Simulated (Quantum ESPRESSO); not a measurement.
# Bands by layer and vacuum level of monolayer Sc2CCl2

Wanted: the bands by layer, the work function or ionisation potential, and valence spectra of monolayer Sc2CCl2.

Method: DFT, PBEsol, plane waves, ultrasoft GBRV pseudopotentials, scalar-relativistic, in Quantum ESPRESSO 7.5.

This is a report of a sequence of runs, with most program output left out.

## Step 1: Starting point

It takes space group P-3m1 (No. 164, trigonal). Conventional cell: a = 3.444 Å, b = 3.444 Å, c = 10.071 Å, α = 90.00°, β = 90.00°, γ = 120.00°. Nearest to Sc lie 3 C at 2.34 Å and 3 Cl at 2.59 Å. Cl has 3 Sc at 2.59 Å nearest. Nearest to C lie 6 Sc at 2.34 Å. Farther neighbours and most contacts between anions are not listed.

## Step 2: The crystal that the slab is cut from

The crystal itself, as given and without relaxation, is the reference for what the surface changes.

Contents of scf.in:

```
&control
  calculation = 'scf'
  prefix = 'pes'
  outdir = './tmp'
  pseudo_dir = './pp'
  tprnfor = .true.
  tstress = .true.
/
&system
  ibrav = 0
  nat = 5
  ntyp = 3
  ecutwfc = 40.0
  ecutrho = 200.0
  occupations = 'smearing'
  nbnd = 24
  smearing = 'fd'
  degauss = 0.00147
/
&electrons
  conv_thr = 3e-08
  mixing_beta = 0.5
  electron_maxstep = 120
/
ATOMIC_SPECIES
Sc 44.9559 sc_pbesol_v1.uspp.F.UPF
Cl 35.4500 cl_pbesol_v1.4.uspp.F.UPF
C 12.0110 c_pbesol_v1.2.uspp.F.UPF
CELL_PARAMETERS angstrom
 3.443929292 0.000000000 0.000000000
 -1.721964646 2.982530256 0.000000000
 0.000000000 0.000000000 10.071215890
ATOMIC_POSITIONS crystal
Sc 0.333333333 0.666666667 0.377857970
Sc 0.666666667 0.333333333 0.622142030
Cl 0.333333333 0.666666667 0.787504440
Cl 0.666666667 0.333333333 0.212495560
C 0.000000000 0.000000000 0.500000000
K_POINTS automatic
12 12 4 0 0 0
```

Launch:

```sh
OMP_NUM_THREADS=1 mpirun -n 4 pw.x -nk 4 -in scf.in > scf.out
```

The job ended after 40 s (4 MPI ranks of Intel Xeon Platinum 8259CL at 2.50GHz (Skylake/Cascade Lake), shared host; 2.7 min of CPU time).

Numbers from this step:

```
free energy       : -3632.1266 eV
Fermi energy      : 6.064 eV
pressure          : -2.745 GPa
gap on the k-mesh : 0.8211 eV
```

At this level the gap is 0.82 eV on the k-mesh of the self-consistent run, which can miss the band edges.

## Step 3: Relaxing the atoms

System of this step: Sc2CCl2. The cell holds 5 atoms: 2 Cl, 2 Sc and 1 C. Its edges and angles: a = 3.444 Å, b = 3.444 Å, c = 20.791 Å, α = 90.0°, β = 90.0°, γ = 120.0°. It derives from Sc2CCl2. How the cell was made: sheets cut from a layered crystal; 1 sheet. Regions: L1, 1 atom (1 Cl); L2, 1 atom (1 Sc); L3, 1 atom (1 C); in, 1 atom (1 Sc); rest, 1 atom (1 Cl). Vacuum lies along c.

Levels and vacuum steps follow bond lengths, so the atoms are relaxed first. A dispersion term is on.

Contents of relax.in:

```
&control
  calculation = 'vc-relax'
  prefix = 'pes'
  outdir = './tmp'
  pseudo_dir = './pp'
  tprnfor = .true.
  nstep = 45
  forc_conv_thr = 0.00117
/
&system
  ibrav = 0
  nat = 5
  ntyp = 3
  ecutwfc = 40.0
  ecutrho = 200.0
  occupations = 'smearing'
  nbnd = 28
  smearing = 'fd'
  degauss = 0.00147
  vdw_corr = 'dft-d3'
  dftd3_version = 4
/
&electrons
  conv_thr = 3e-08
  mixing_beta = 0.3
  electron_maxstep = 120
  mixing_mode = 'local-TF'
/
&ions
/
&cell
  cell_dofree = '2Dxy'
/
ATOMIC_SPECIES
Cl 35.4500 cl_pbesol_v1.4.uspp.F.UPF
Sc 44.9559 sc_pbesol_v1.uspp.F.UPF
C 12.0110 c_pbesol_v1.2.uspp.F.UPF
CELL_PARAMETERS angstrom
 3.443929292 0.000000000 0.000000000
 -1.721964646 2.982530256 0.000000000
 0.000000000 0.000000000 20.791038569
ATOMIC_POSITIONS crystal
Cl 0.333333333 0.666666667 0.639267660
Sc 0.666666667 0.333333333 0.559165816
C 0.000000000 0.000000000 0.500000000
Sc 0.333333333 0.666666667 0.440834184
Cl 0.666666667 0.333333333 0.360732340
K_POINTS automatic
6 6 1 0 0 0
```

Launch:

```sh
OMP_NUM_THREADS=1 mpirun -n 4 pw.x -nk 4 -in relax.in > relax.out
```

Elapsed: 3.2 min, on 4 MPI ranks; 13 min of CPU time.

The steps of the relaxation:

| step | energy less that of the first step (eV) | largest force (eV/Å) | volume (Å³) |
| --- | --- | --- | --- |
| 1 | 0.0000 | 0.2803 | 213.56 |
| 2 | -0.0224 | 0.2204 | 212.00 |
| 3 | -0.0417 | 0.1559 | 210.29 |
| 4 | -0.0601 | 0.0594 | 207.74 |
| 5 | -0.0654 | 0.0297 | 205.39 |
| 6 | -0.0654 | 0.0234 | 205.45 |
| 7 | -0.0630 | 0.0232 | 205.45 |

| cell as run | before | after | change |
| --- | --- | --- | --- |
| a (Å) | 3.444 | 3.378 | -1.9 % |
| b (Å) | 3.444 | 3.378 | -1.9 % |

The atoms that moved most (Å, along periodic axes as changes of fractional coordinates times the final cell, across vacuum about the mean position):

| atom | dx | dy | dz | length |
| --- | --- | --- | --- | --- |
| Cl1 | 0.000 | 0.000 | -0.027 | 0.027 |
| Cl5 | 0.000 | 0.000 | 0.027 | 0.027 |
| Sc2 | 0.000 | 0.000 | -0.012 | 0.012 |
| Sc4 | 0.000 | 0.000 | 0.012 | 0.012 |

The relaxed structure:

```xyz
5
Lattice="3.3779 0.0000 0.0000 -1.6890 2.9254 0.0000 0.0000 0.0000 20.7910" Properties=species:S:1:pos:R:3
Cl    0.0000    1.9503   13.2639
Sc    1.6890    0.9751   11.6134
C     0.0000    0.0000   10.3955
Sc    0.0000    1.9503    9.1776
Cl    1.6890    0.9751    7.5272
```

A gap read on the k-mesh alone can miss the band edges.

This step gave:

- free energy: -3633.1666 eV
- Fermi energy: 0.2827 eV
- pressure: -0.003 GPa
- gap on the k-mesh: 0.7511 eV

The relaxation ends with a largest force of 0.023 eV/Å.

## Step 4: Self-consistent run

The self-consistent run comes first.

Contents of scf.in:

```
&control
  calculation = 'scf'
  prefix = 'pes'
  outdir = './tmp'
  pseudo_dir = './pp'
  tprnfor = .true.
/
&system
  ibrav = 0
  nat = 5
  ntyp = 3
  ecutwfc = 40.0
  ecutrho = 200.0
  occupations = 'smearing'
  nbnd = 28
  smearing = 'fd'
  degauss = 0.00147
/
&electrons
  conv_thr = 3e-08
  mixing_beta = 0.3
  electron_maxstep = 120
  mixing_mode = 'local-TF'
/
ATOMIC_SPECIES
Cl 35.4500 cl_pbesol_v1.4.uspp.F.UPF
Sc 44.9559 sc_pbesol_v1.uspp.F.UPF
C 12.0110 c_pbesol_v1.2.uspp.F.UPF
CELL_PARAMETERS angstrom
 3.377942300 0.000000000 0.000000000
 -1.688971150 2.925383840 0.000000000
 0.000000000 0.000000000 20.791038570
ATOMIC_POSITIONS crystal
Cl 0.333333330 0.666666670 0.637960880
Sc 0.666666670 0.333333330 0.558578540
C 0.000000000 0.000000000 0.500000000
Sc 0.333333330 0.666666670 0.441421460
Cl 0.666666670 0.333333330 0.362039120
K_POINTS automatic
12 12 1 0 0 0
```

Launch:

```sh
OMP_NUM_THREADS=1 mpirun -n 4 pw.x -nk 4 -in scf.in > scf.out
```

Elapsed: 39 s, on 4 MPI ranks.

Numbers from this step:

```yaml
free_energy: -3632.1438 eV
fermi_energy: 0.2838 eV
gap_on_the_k_mesh: 0.7576 eV
```

## Step 5: Planar potential and vacuum level

pp.x writes the bare plus Hartree potential and average.x takes its planar mean, whose flat part in the vacuum is the vacuum level.

Contents of pp.in:

```
&inputpp
  prefix = 'pes'
  outdir = './tmp'
  filplot = 'v.dat'
  plot_num = 11
/
```

Contents of average.in:

```
1
v.dat
1.0
400
3
3.779
```

Launch:

```sh
OMP_NUM_THREADS=1 pp.x -in pp.in > pp.out
OMP_NUM_THREADS=1 average.x < average.in > average.out
```

Elapsed: 4.1 s, on 1 MPI rank.

Numbers from this step:

```
ionisation potential, upper face                                    : 5.877 eV
upper vacuum level less the lowest empty level (Kohn–Sham affinity) : 5.119 eV
ionisation potential, lower face                                    : 5.877 eV
```

From the valence-band maximum. The planar mean, electrostatic potential by z:

| z (Å) | planar mean, electrostatic potential (eV) |
| --- | --- |
| 0.0 | 5.88 |
| 0.5 | 5.88 |
| 1.0 | 5.88 |
| 1.5 | 5.88 |
| 2.0 | 5.88 |
| 2.5 | 5.88 |
| 3.0 | 5.88 |
| 3.5 | 5.88 |
| 4.0 | 5.88 |
| 4.5 | 5.88 |
| 5.0 | 5.87 |
| 5.5 | 5.83 |
| 6.0 | 5.64 |
| 6.5 | 4.52 |
| 7.0 | -1.60 |
| 7.5 | -13.1 |
| 8.0 | -5.46 |
| 8.5 | -4.07 |
| 9.0 | -10.1 |
| 9.5 | -8.28 |
| 10.0 | -4.43 |
| 10.5 | -5.99 |
| 11.0 | -4.96 |
| 11.5 | -10.3 |
| 12.0 | -7.80 |
| 12.5 | -2.70 |
| 13.0 | -10.2 |
| 13.5 | -9.71 |
| 14.0 | 2.17 |
| 14.5 | 5.22 |
| 15.0 | 5.76 |
| 15.5 | 5.86 |
| 16.0 | 5.87 |
| 16.5 | 5.88 |
| 17.0 | 5.88 |
| 17.5 | 5.88 |
| 18.0 | 5.88 |
| 18.5 | 5.88 |
| 19.0 | 5.88 |
| 19.5 | 5.88 |
| 20.0 | 5.88 |
| 20.5 | 5.88 |

## Step 6: Projected DOS and spectra

projwfc.x splits the states by atom and shell, which the spectra need, since each shell has its own cross section.

Contents of projwfc.in:

```
&projwfc
  prefix = 'pes'
  outdir = './tmp'
  filpdos = 'pes'
  ngauss = 0
  degauss = 0.00882
  DeltaE = 0.05
  Emin = -29.72
  Emax = 12.28
/
```

Launch:

```sh
OMP_NUM_THREADS=1 mpirun -n 4 projwfc.x -in projwfc.in > projwfc.out
```

It took 2 s on 4 MPI ranks; 7.2 s of CPU time.

Numbers from this step:

```
zero of energy                                 : valence-band maximum
gap from the DOS mesh                          : 0.758 eV
share of occupied states in no projected shell : 0.0019 of the occupied states in the window
```

The DOS has structure finer than the step of the table below, so its rows give means over 2 eV, whole bins alone (the curve runs from -28.8 to 3.80 eV). Peaks (eV: height): total -26.7: 30.6, -15.0: 8.86, -3.7: 8.54, -0.8: 7.86; Cl 3p -4.7: 3.68, -3.7: 6.87, -2.9: 4.38, -0.9: 0.908; Sc 3d -0.8: 2.62, 1.9: 1.74, 2.6: 2.09, 3.4: 1.89; C 2p -1.7: 1.5, -0.8: 3.92; Sc 4p -15.0: 0.857, -7.9: 0.688, -3.8: 0.370, -0.8: 0.452.

DOS against E, zero at the valence-band maximum; means over each step; 7 of 9 lines; values in states/eV/cell:

| E (eV) | total | Cl 3p | Sc 3d | C 2p | Sc 4p | C 2s | Sc 4s |
| --- | --- | --- | --- | --- | --- | --- | --- |
| -26 | 5.71 | 0.0173 | 0.0105 | 0.0308 | 0.0461 | 0.00660 | 0.0105 |
| -24 | 0 | 0 | 0 | 0 | 0 | 0 | 0 |
| -22 | 0 | 0 | 0 | 0 | 0 | 0 | 0 |
| -20 | 0 | 0 | 0 | 0 | 0 | 0 | 0 |
| -18 | 0 | 0 | 0 | 0 | 0 | 0 | 0 |
| -16 | 1.36 | 0.00212 | 0.0413 | 2.2e-4 | 0.195 | 3.3e-4 | 0.0606 |
| -14 | 0.642 | 7.4e-4 | 0.0317 | 2.3e-5 | 0.0563 | 2.2e-4 | 0.00558 |
| -12 | 0 | 0 | 0 | 0 | 0 | 0 | 0 |
| -10 | 9.5e-4 | 1.4e-5 | 1.3e-5 | 0 | 2.5e-4 | 3.9e-4 | 2.6e-4 |
| -8 | 0.999 | 0.00673 | 0.146 | 0.00119 | 0.236 | 0.512 | 0.0895 |
| -6 | 0.200 | 0.153 | 0.0196 | 0.00522 | 0.00853 | 7.6e-4 | 0.0113 |
| -4 | 4.49 | 3.60 | 0.397 | 0.0888 | 0.196 | 0.0323 | 0.104 |
| -2 | 2.36 | 1.27 | 0.414 | 0.508 | 0.120 | 0.00517 | 0.0400 |
| 0 | 2.02 | 0.171 | 0.742 | 0.984 | 0.0967 | 0.00122 | 0.0180 |
| 2 | 1.36 | 0.0827 | 1.18 | 0.0567 | 0.00795 | 3.3e-4 | 0.00229 |

Simulated valence spectra by photon energy, shown to 13 eV, since a deeper line would dwarf them at some energies; the 100 % can be that line's tail at the edge; this run's widths, added to any smearing of the DOS itself: Gaussian 0.45 eV, Lorentzian 0.1 eV plus 0.08 an eV of depth. Intensity against binding energy, zero at the valence-band maximum; values in % of the maximum within 13 eV:

| binding energy (eV) | 21.2 eV | 100 eV | 1486.7 eV | 5950 eV |
| --- | --- | --- | --- | --- |
| -1.0 | 1.78 | 1.85 | 1.50 | 1.78 |
| -0.5 | 3.60 | 3.49 | 2.01 | 2.23 |
| 0.0 | 23.7 | 21.3 | 5.74 | 4.91 |
| 0.5 | 77.6 | 68.9 | 14.0 | 10.9 |
| 1.0 | 81.9 | 72.7 | 18.3 | 15.6 |
| 1.5 | 44.8 | 38.9 | 14.6 | 14.0 |
| 2.0 | 31.8 | 28.8 | 18.6 | 17.6 |
| 2.5 | 55.8 | 55.3 | 51.0 | 46.3 |
| 3.0 | 75.6 | 75.1 | 72.9 | 67.8 |
| 3.5 | 90.5 | 90.3 | 90.6 | 89.5 |
| 4.0 | 89.3 | 89.5 | 88.6 | 88.7 |
| 4.5 | 60.9 | 61.1 | 60.1 | 59.9 |
| 5.0 | 39.2 | 39.5 | 39.0 | 38.7 |
| 5.5 | 13.4 | 14.0 | 14.1 | 14.8 |
| 6.0 | 5.37 | 6.21 | 6.60 | 7.67 |
| 6.5 | 3.44 | 4.71 | 5.00 | 6.40 |
| 7.0 | 3.32 | 5.72 | 5.41 | 7.34 |
| 7.5 | 5.74 | 12.0 | 9.21 | 12.6 |
| 8.0 | 8.59 | 19.4 | 14.3 | 20.1 |
| 8.5 | 5.59 | 13.3 | 11.6 | 17.9 |
| 9.0 | 2.63 | 6.46 | 7.02 | 11.6 |
| 9.5 | 1.35 | 3.34 | 4.61 | 8.01 |
| 10.0 | 0.871 | 2.33 | 4.03 | 7.42 |
| 10.5 | 0.643 | 1.97 | 4.07 | 7.93 |
| 11.0 | 0.507 | 1.87 | 4.45 | 9.11 |
| 11.5 | - | 1.94 | 5.12 | 11.0 |
| 12.0 | - | 2.15 | 6.21 | 14.0 |
| 12.5 | - | 2.58 | 7.99 | 18.8 |

Maxima picked by a test of local sharpness, so broad peaks and shoulders can be missing; peaks within 0.45 eV of a curve's cut are left out. Valence peaks, by row:

| photon energy (eV) | binding energy (eV) | height (% of the maximum within 13 eV) | main shell | its share (%) |
| --- | --- | --- | --- | --- |
| 21.2 | 7.975 | 8.619 | Sc 3d | 59.56 |
| 21.2 | 3.725 | 100 | Cl 3p | 84.66 |
| 21.2 | 0.7754 | 98.74 | C 2p | 47.57 |
| 100 | 26.73 | 82.17 | Sc 3p | 98.94 |
| 100 | 15.08 | 24.67 | Cl 3s | 84.64 |
| 100 | 7.975 | 19.36 | C 2s | 52.71 |
| 100 | 3.725 | 100 | Cl 3p | 78.6 |
| 100 | 0.7754 | 87.44 | Sc 3d | 67.11 |
| 1487 | 26.73 | 260.2 | Sc 3p | 99.6 |
| 1487 | 15.08 | 88.72 | Cl 3s | 95.56 |
| 1487 | 8.075 | 14.39 | C 2s | 63 |
| 1487 | 3.725 | 100 | Cl 3p | 90.04 |
| 1487 | 0.8254 | 19.83 | Cl 3p | 54.74 |
| 5950 | 26.73 | 298.7 | Sc 3p | 99.28 |
| 5950 | 15.08 | 239.7 | Cl 3s | 97.76 |
| 5950 | 8.125 | 20.48 | C 2s | 54.42 |
| 5950 | 3.725 | 100 | Cl 3p | 79.19 |
| 5950 | 0.8754 | 16.4 | Cl 3p | 59.11 |

The intensity has structure finer than the step of the table below, so its rows give means over 2 eV, whole bins alone (the curve runs from -28.8 to 1.40 eV). Peaks (eV: height): Cl K-beta -3.7: 100.0; Cl K-beta, E along x -2.9: 96.4; Cl K-beta, E along y -2.9: 96.4; Cl K-beta, E along z -3.8: 156; Cl L2,3 -15.1: 99.9.

Shapes are the site's partial DOS without matrix elements, which overweights lines from ligand s bands. Intensity against emission energy less the core level's binding energy, zero at the valence-band maximum; means over each step; 7 of 10 lines; values in % of the unpolarised maximum:

| emission energy less the core level's binding energy (eV) | Cl K-beta | Cl K-beta, E along x | Cl K-beta, E along y | Cl K-beta, E along z | Cl L2,3 | Sc L-alpha | C K |
| --- | --- | --- | --- | --- | --- | --- | --- |
| -26 | 0.287 | 0.280 | 0.280 | 0.299 | 0.598 | 0.317 | 0.495 |
| -24 | 0.172 | 0.169 | 0.169 | 0.176 | 0.648 | 0.126 | 0.120 |
| -22 | 0.162 | 0.160 | 0.160 | 0.166 | 1.03 | 0.109 | 0.0481 |
| -20 | 0.190 | 0.187 | 0.187 | 0.195 | 2.05 | 0.154 | 0.0304 |
| -18 | 0.243 | 0.239 | 0.239 | 0.252 | 6.20 | 0.340 | 0.0257 |
| -16 | 0.352 | 0.335 | 0.335 | 0.386 | 50.2 | 2.06 | 0.0301 |
| -14 | 0.480 | 0.465 | 0.465 | 0.510 | 40.4 | 1.95 | 0.0320 |
| -12 | 0.709 | 0.704 | 0.704 | 0.721 | 5.22 | 0.546 | 0.0393 |
| -10 | 1.28 | 1.27 | 1.27 | 1.30 | 1.94 | 1.19 | 0.0632 |
| -8 | 3.03 | 3.07 | 3.07 | 2.94 | 1.32 | 7.54 | 0.141 |
| -6 | 16.6 | 18.8 | 18.8 | 12.4 | 0.838 | 4.25 | 0.533 |
| -4 | 81.8 | 72.8 | 72.8 | 100.0 | 3.84 | 23.0 | 3.47 |
| -2 | 39.9 | 46.4 | 46.4 | 26.9 | 0.705 | 30.3 | 22.2 |
| 0 | 7.95 | 7.48 | 7.48 | 8.90 | 0.371 | 38.6 | 35.2 |

Sums over each group's atoms; left-over states aren't shared out by site. Site centres, by row:

| group | element | shell | occupied states | centre of occupied part (eV) | centre up to the window's top (eV) |
| --- | --- | --- | --- | --- | --- |
| layer 1 | Cl | 3s | 1.683 | -14.72 | -14.63 |
| layer 1 | Cl | 3p | 5.211 | -3.628 | -3.469 |
| layer 2 | Sc | 4s | 0.3401 | -7.759 | -7.623 |
| layer 2 | Sc | 3p | 5.864 | -26.73 | -26.73 |
| layer 2 | Sc | 4p | 0.958 | -8.549 | -8.255 |
| layer 2 | Sc | 3d | 1.734 | -3.137 | -0.1453 |
| layer 3 | C | 2s | 1.121 | -8.072 | -8.055 |
| layer 3 | C | 2p | 3.239 | -1.644 | -1.438 |
| inner group | Sc | 4s | 0.3401 | -7.759 | -7.623 |
| inner group | Sc | 3p | 5.864 | -26.73 | -26.73 |
| inner group | Sc | 4p | 0.958 | -8.549 | -8.255 |
| inner group | Sc | 3d | 1.734 | -3.137 | -0.1453 |
| other layers | Cl | 3s | 1.683 | -14.72 | -14.63 |
| other layers | Cl | 3p | 5.211 | -3.628 | -3.469 |

Recipe: projected DOS times atomic cross section and asymmetry factor (unpolarised light, 45° from the beam), occupied states only, a Lorentzian width of 0.1 eV growing by 0.08 eV per eV of binding energy, and a resolution of 0.45 eV. Each atom is damped by exp[−depth/(λ cos θ)], θ = 30° from the normal, λ from the universal curve. Curves are cut 10 eV under the photon energy, above any shell that the free atom's threshold puts out of reach, or at the lower edge of the window: 11.2 eV at 21.2 eV, 28.8 eV at 100 eV, 28.8 eV at 1486.7 eV and 28.8 eV at 5950 eV. Matrix elements of the solid and inelastic losses aren't modelled, nor non-dipole terms, which matter above 3 keV.

How the area divides among the shells (%):

| shell | 21.2 eV | 100 eV | 1486.7 eV | 5950 eV |
| --- | --- | --- | --- | --- |
| Cl 3s | 0.0 | 7.4 | 15.8 | 32.1 |
| Cl 3p | 56.7 | 28.5 | 17.2 | 11.2 |
| Sc 3p | 0.0 | 37.8 | 63.7 | 53.7 |
| Sc 3d | 24.1 | 19.2 | 0.9 | 0.2 |
| C 2s | 1.2 | 2.8 | 1.3 | 1.2 |
| C 2p | 17.8 | 3.9 | 0.2 | 0.0 |

(Part 1 of 3 ends here.)

[Logs are printed without paths, hosts, clocks, repeated set-up lines and the standing remarks that a program may print on its own settings, such as how far it seeks lower states.]

[Hosts, paths, dates, database ids (printed as entryN), source tags and the programs' standing remarks are cut or masked in the printed files.]

[Maps of the electrostatic potential energy from the unnamed code leave out the sawtooth potential of an applied field or a dipole correction, so their vacuum need not be flat; work functions include it.]
